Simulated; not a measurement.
# Charge state −1 of Lu_Mg in MgO (Fm-3m), part 2 of 2

One charge state (−1) of a substitutional impurity in MgO (Fm-3m), run in a cell of 54 host atoms with 1 Mg taken out and 1 Lu put in.

Plane-wave PAW DFT, r2SCAN; relaxation and single points of a defect supercell at fixed charge in a uniform background.

So far: Starting point; Relaxation, r2SCAN.

## 3. Single point

Level of this step: plane-wave PAW DFT, r2SCAN; single point of a charged defect supercell on the structure relaxed with r2SCAN; PAW set soft_1.

Defect states can disperse in a cell of this size, so the energy is taken again at a 2×2×2 shifted mesh, on the relaxed structure. This run also reports how far each state near the gap is spread.

The sampling is now a 2×2×2 shifted mesh.

File qm1.point/input.yaml:

```yaml
crystal:
  checkpoint: "../qm1.relax.run"
  host: checkpoint
total_charge: -1
basis:
  ecutwfc: 500
  xc_grid: 2
hamiltonian:
  xc: r2scan
  pseudopotentials: { kind: paw, paw: { folder: soft_1 } }
kpoints:
  mp_grid: { grid: [2, 2, 2], shift: [0.5, 0.5, 0.5] }
scf:
  occupations: { method: fermi_dirac, width: 0.01 }
  max_iter: 100
output:
  forces: true
  eigenvalues: true
  charged_corrections:
    epsilon: 3.24
    static_epsilon: 10.37
    defect_position: [0.666667, 0.666667, 0.333333]
  eigenstates: { localisation: true }
  populations: true
  band_densities: [{ bands: [v1, v1] }, { bands: [c1, c1] }]
  write_density: true
  write_potential: true
  volumetric_format: npy
checkpoint:
  read: "../qm1.relax.run"
  write: "../qm1.point.run"
  compress: false
  write_wavefunctions: false
  write_every: 100000
```

On the command line:

```bash
dft run input.yaml --threads 4 --pin off --max-ram 7536MiB --backend cpu --events-out ev --progress --plain --runs-dir out
```

Numbers of over 12 decimals in the logs are rounded to 6 here.

What it wrote:

```text
[...]
crystal.checkpoint: the structure is that of <dir>, a `relax` run, at its step 4: its result, under r2scan at a charge of -1 e; 54 atoms read, 0 with a starting moment; crystal.structure_sha256 for this input is
Lu: projections on atomic orbitals take those of the free atom [Kr 4d10] 4f14 5s2 5p6 5d1 6s2, of charge +0.00 (hamiltonian.pseudopotentials.projection_atoms); the dataset's partial waves leave at most 4.6e-5 of an orbital's norm unspanned inside its sphere
[...]
Crystal: 54 atoms, lattice volume = 502.776 Å³
Basis set: ecut = 500 eV, 12675 PW (Γ), exchange–correlation on 144×144×144 points (8 copies of the dense FFT grid, shifted against one another)
Bands: 278, of which v1, the nominal top of the filled ones, is band 224 counted from 1 (223 counted from 0)
Symmetry: 1 space group operations
[...]
k-points: 4 of 8 (time reversal used)
[...]
Stability of the state it starts from, as read at its close in the unpolarized treatment: not read negative (Ritz values of 1 − χ₀K, real part plus size of imaginary part, from 1.0 to 1.3, by its mixing steps under no symmetry)
[...]
SCF iter   7: F=-80254.284897 eV  HF=-80254.284897 eV  |F-HF|=1.31e-8  |Δ(HF+E_count)|=   1.73e-7  Δρ=4.05e-6  dr2=4.41e-8  dr2_τ=8.01e-9  ethr=2.23e-11  ⟨swp⟩=10.5  Hψ=6811  notcnv=0
SCF 1 converged in 7 iterations: F = -80254.284897 eV  dr2 = 4.41e-8
[...]
SCF converged after 7 iterations
Free energy (F): -80254.284897 eV
[...]
Internal energy: -80254.284894 eV  (E = F + TS)
E sigma→0 (E₀):  -80254.284895 eV
Entropy (-TS):   -0.000003 eV (-0.000 meV/atom)
Fermi energy:    15.356145 eV
[...]
--- Forces (eV/Å), atoms counted from 1 ---
  atom   1  Mg     0.00588815     0.00593145    -0.03921216
  atom   2  O     -0.00626718    -0.00630255     0.00564966
  [... 18 atoms left out ...]
  atom  21  Mg    -0.03001472     0.03069578    -0.00061736
  [... 6 atoms left out ...]
  atom  28  O      0.00534808     0.00531127    -0.09295459
  [... 3 atoms left out ...]
  atom  32  O      0.00497452    -0.09265072     0.00534149
  [... 1 atom left out ...]
  atom  34  O      0.09281450    -0.00525309    -0.00543110
  [... 2 atoms left out ...]
  atom  37  Mg     0.00002002     0.03052000    -0.03066439
  [... 1 atom left out ...]
  atom  39  Mg    -0.02659111     0.00783853    -0.02653885
  [... 4 atoms left out ...]
  atom  44  O     -0.09271310     0.00545102     0.00550433
  [... 1 atom left out ...]
  atom  46  O     -0.00564877     0.09318586    -0.00541869
  [... 3 atoms left out ...]
  atom  50  O     -0.00522626    -0.00528937     0.09244299
  atom  51  Lu    -0.00006082     0.00043462    -0.00005762
  [... 3 atoms left out ...]
  max |Σ_I F_I| component: 1.22e-2 eV/Å
--- Charged-cell corrections in eV (Makov–Payne, q = -1.000 e, ε = 3.240 of the electrons, 10.370 with the ions) ---
[...]
E_corr1          = +0.807157  (monopole, q²α_M/2εL)
  F Makov-Payne    = n/a  (the rows are of the electrons' constant alone; dft place-levels tells what screens the charge)
[...]
--- Band table (eV) ---
[...]
[... further k-points left out ...]
--- Löwdin populations: 54 sites ---
  site symbol       q [e]
     0     Mg      8.4671
     1      O      7.4435
  [... 18 atoms left out ...]
    20     Mg      8.4643
  [... 6 atoms left out ...]
    27      O      7.2331
  [... 3 atoms left out ...]
    31      O      7.2330
  [... 1 atom left out ...]
    33      O      7.2331
  [... 2 atoms left out ...]
    36     Mg      8.4643
  [... 1 atom left out ...]
    38     Mg      8.4648
  [... 4 atoms left out ...]
    43      O      7.2331
  [... 1 atom left out ...]
    45      O      7.2331
  [... 3 atoms left out ...]
    49      O      7.2331
    50     Lu     24.4924
  [... 3 atoms left out ...]
  spilling = 0.008139 (of n_electrons = 448.000000)
--- Band densities, each state counted as filled ---
  window                                       electrons  max residual (eV)  cut levels
  bands: [v1, v1]                               2.000000             3.5e-9           0
  bands: [c1, c1]                               2.000000             3.4e-4           0
```

Run time: 69 s. Hardware: 4 threads of Arm Neoverse V1, shared host; peak memory 3.6 GiB.

Reading the cycles: dr2 is the Hartree energy of the density residual (eV), the measure of convergence; HF is the Harris–Foulkes estimate of the energy, which meets the free energy F at convergence.

Under r2SCAN at a 2×2×2 shifted mesh the largest force component on this structure is 0.09 eV/Å.

From eigenstates.tsv, first k-point; energies on the run's zero. The participation number counts the atoms that a state is spread over, of 54; bands count from 0.

```csv
spin,band,energy (eV),occupation,participation,largest share on,share
both,218,7.937,2.00,18.0,Lu51,0.15
both,219,7.937,2.00,18.0,Lu51,0.15
both,220,7.986,2.00,5.5,Lu51,0.40
both,221,8.267,2.00,19.3,Lu51,0.16
both,222,8.267,2.00,19.3,Lu51,0.16
both,223,14.312,2.00,53.5,O28,0.02
both,224,15.481,0.00,4.2,Lu51,0.47
both,225,15.508,0.00,3.9,Lu51,0.48
both,226,15.508,0.00,3.9,Lu51,0.48
both,227,16.274,0.00,52.7,O28,0.02
both,228,16.892,0.00,50.4,O6,0.04
```

Under r2SCAN at the first k-point of a 2×2×2 shifted mesh, the highest filled state is spread over 53 of 54 atoms, and the lowest empty one, 1.17 eV above it, is spread over 4 of 54 atoms.

Valence electrons by atom (Löwdin), nearest atoms first, with the excess over far atoms of the same element, which can also hold differences between inequivalent host sites (the log counts sites from 0):

```csv
atom,distance from the centre (Å),electrons,excess
Lu51,0.01,24.492,-
O50,2.16,7.233,-0.211
O32,2.16,7.233,-0.211
O34,2.16,7.233,-0.211
O44,2.16,7.233,-0.211
O46,2.16,7.233,-0.211
O28,2.17,7.233,-0.211
Mg39,3.03,8.465,-0.008
```

Smooth density of the highest filled band in the ac plane at fractional y = 0.667, through the centre, with atoms of Mg and Lu within 0.45 Å of it.

Ten steps, logarithmic in the rise over the least value, from '0' (1.83 × 1e-3 Å⁻³) to '9' (9.68 × 1e-3 Å⁻³), each cell a mean:
```
7646666465467664774677765
4356666653577666544676666
6667655666677666666776566
6667766666677766777777666
6666776666666776776667766
6666665456666765566667765
4566664555777764656667643
7466664685677775774677646
6456666454688887554676664
4467656666788888877776666
7777656778888888998886566
7777766778888878999887766
7666777778888768888888877
6666776678888746778889875
5566664557888878826889864
8667775785899887985889975
7656666575799880698788986
6456666644789887676578888
7777766666788888887577888
7777776666778889988778888
7666777776667889998888888
7765676566656788898888887
5666664345666765578888864
7566665575576764766888865
```
Columns run along a (8.9 Å), rows up along c (8.9 Å). Atoms in or near the plane, at fractional coordinates: Mg at (0.01, 0.99), Mg at (0.01, 0.33), Mg at (0.00, 0.67), Mg at (0.33, 0.00), Mg at (0.33, 0.33), Mg at (0.33, 0.67), Mg at (0.67, 0.99), Lu at (0.67, 0.33), Mg at (0.67, 0.67).

Smooth density of the lowest empty band in the ac plane at fractional y = 0.667, through the centre, with atoms of Mg and Lu within 0.45 Å of it.

Values in Å⁻³, 13 rows by 16 columns, each cell a mean:
```
0.00 0.00 0.00 0.00 0.00 0.00 0.00 0.00 0.00 0.00 0.00 0.00 0.00 0.00 0.00 0.00
0.00 0.00 0.00 0.00 0.00 0.00 0.00 0.00 0.00 0.00 0.00 0.00 0.00 0.00 0.00 0.00
0.00 0.00 0.00 0.00 0.00 0.00 0.00 0.00 0.00 0.00 0.00 0.00 0.00 0.00 0.00 0.00
0.00 0.00 0.00 0.00 0.00 0.00 0.00 0.00 0.00 0.00 0.00 0.00 0.00 0.00 0.00 0.00
0.00 0.00 0.00 0.00 0.00 0.00 0.00 0.00 0.00 0.00 0.00 0.00 0.00 0.00 0.00 0.00
0.00 0.00 0.00 0.00 0.00 0.00 0.00 0.01 0.01 0.01 0.01 0.01 0.00 0.00 0.00 0.00
0.00 0.00 0.00 0.00 0.00 0.00 0.01 0.02 0.05 0.07 0.06 0.04 0.02 0.00 0.00 0.00
0.00 0.00 0.00 0.00 0.00 0.00 0.01 0.02 0.08 0.15 0.13 0.17 0.08 0.02 0.00 0.00
0.00 0.00 0.00 0.00 0.00 0.00 0.00 0.02 0.06 0.15 0.17 0.17 0.13 0.04 0.01 0.00
0.00 0.00 0.00 0.00 0.00 0.00 0.00 0.01 0.03 0.11 0.17 0.13 0.13 0.05 0.01 0.00
0.00 0.00 0.00 0.00 0.00 0.00 0.00 0.00 0.01 0.02 0.05 0.07 0.07 0.04 0.02 0.00
0.00 0.00 0.00 0.00 0.00 0.00 0.00 0.00 0.00 0.00 0.01 0.01 0.02 0.01 0.01 0.00
0.00 0.00 0.00 0.00 0.00 0.00 0.00 0.00 0.00 0.00 0.00 0.00 0.00 0.00 0.00 0.00
```
Columns run along a (8.9 Å), rows up along c (8.9 Å). Atoms in or near the plane, at fractional coordinates: Mg at (0.01, 0.99), Mg at (0.01, 0.33), Mg at (0.00, 0.67), Mg at (0.33, 0.00), Mg at (0.33, 0.33), Mg at (0.33, 0.67), Mg at (0.67, 0.99), Lu at (0.67, 0.33), Mg at (0.67, 0.67).

Valence density in the ac plane at fractional y = 0.667, through the centre, with atoms of Mg and Lu within 0.45 Å of it. It is the smooth field of the valence electrons, not physical close to the nuclei.

Ten steps, logarithmic in the rise over the least value, from '0' (0 e/Å³) to '9' (39 e/Å³), each cell a mean:
```
8730000477400003786000015
4420000034200000354000001
0000000000000000000000000
0000000000000000000000000
0000000000000000000000000
0000001210000002200000012
5200003763000015751000046
8610003797100005885000048
8720000477300002675000015
4410000023100000132000001
0000000000000000000000000
0000000000000000000000000
0000000000000011100000000
1000001210000134420000012
6200003662000147863000036
9610003796100037996200037
8730000587300015897300005
3420000034100002466310000
0000000000000000122200000
0000000000000000000000000
0000000000000000000000000
0000000210000001100000001
5200002663000005640000036
8610002797100006884000038
```
Columns run along a (8.9 Å), rows up along c (8.9 Å). Atoms in or near the plane, at fractional coordinates: Mg at (0.01, 0.99), Mg at (0.01, 0.33), Mg at (0.00, 0.67), Mg at (0.33, 0.00), Mg at (0.33, 0.33), Mg at (0.33, 0.67), Mg at (0.67, 0.99), Lu at (0.67, 0.33), Mg at (0.67, 0.67).

## 4. Results

- charge: −1
- total moment: none, the run has no spin polarisation
- energy gained in the first finished relaxation of this state as set up: 1.44 eV, from the randomly displaced start
- largest displacement from the ideal sites: 0.06 Å
- neighbours of Lu51: O 2.16, O 2.16, O 2.16, O 2.16, O 2.16, O 2.16 Å
- move of Lu51 off its site: 0.00 Å
- highest filled state at the first k-point: spread over 53 of 54 atoms
- lowest empty state at the first k-point: 1.17 eV above it, spread over 4 of 54 atoms

What this shows: At charge −1 the cell relaxes by 1.44 eV from its start (a figure that depends in part on that start) in its first finished relaxation; after the last one (r2SCAN) atoms stand up to 0.06 Å from the ideal sites; at the first k-point the highest filled state is spread over 53 of 54 atoms and the lowest empty one lies 1.17 eV above it. The energy fell by 1.440 eV from the randomly displaced start; against the sites as typed, O50 ends farthest off, by 0.06 Å, once the mean shift is taken out. Limits: the images are only 8.9 Å apart; r2SCAN makes the gap too small and tends to spread out bound carriers; spin–orbit coupling, which can matter with heavy atoms, is left out.

[Logs are printed without paths, hosts, clocks, repeated set-up lines and the standing remarks that a program may print on its own settings, such as how far it seeks lower states.]

[Hosts, paths, dates, database ids (printed as entryN), source tags and the programs' standing remarks are cut or masked in the printed files.]

[A defect's name tells the site on which it was built; relaxed atoms can leave that site.]

[For some hosts the program warned that the k-mesh of the response run may be too coarse for force constants and the static dielectric constant; such warnings are not shown here.]
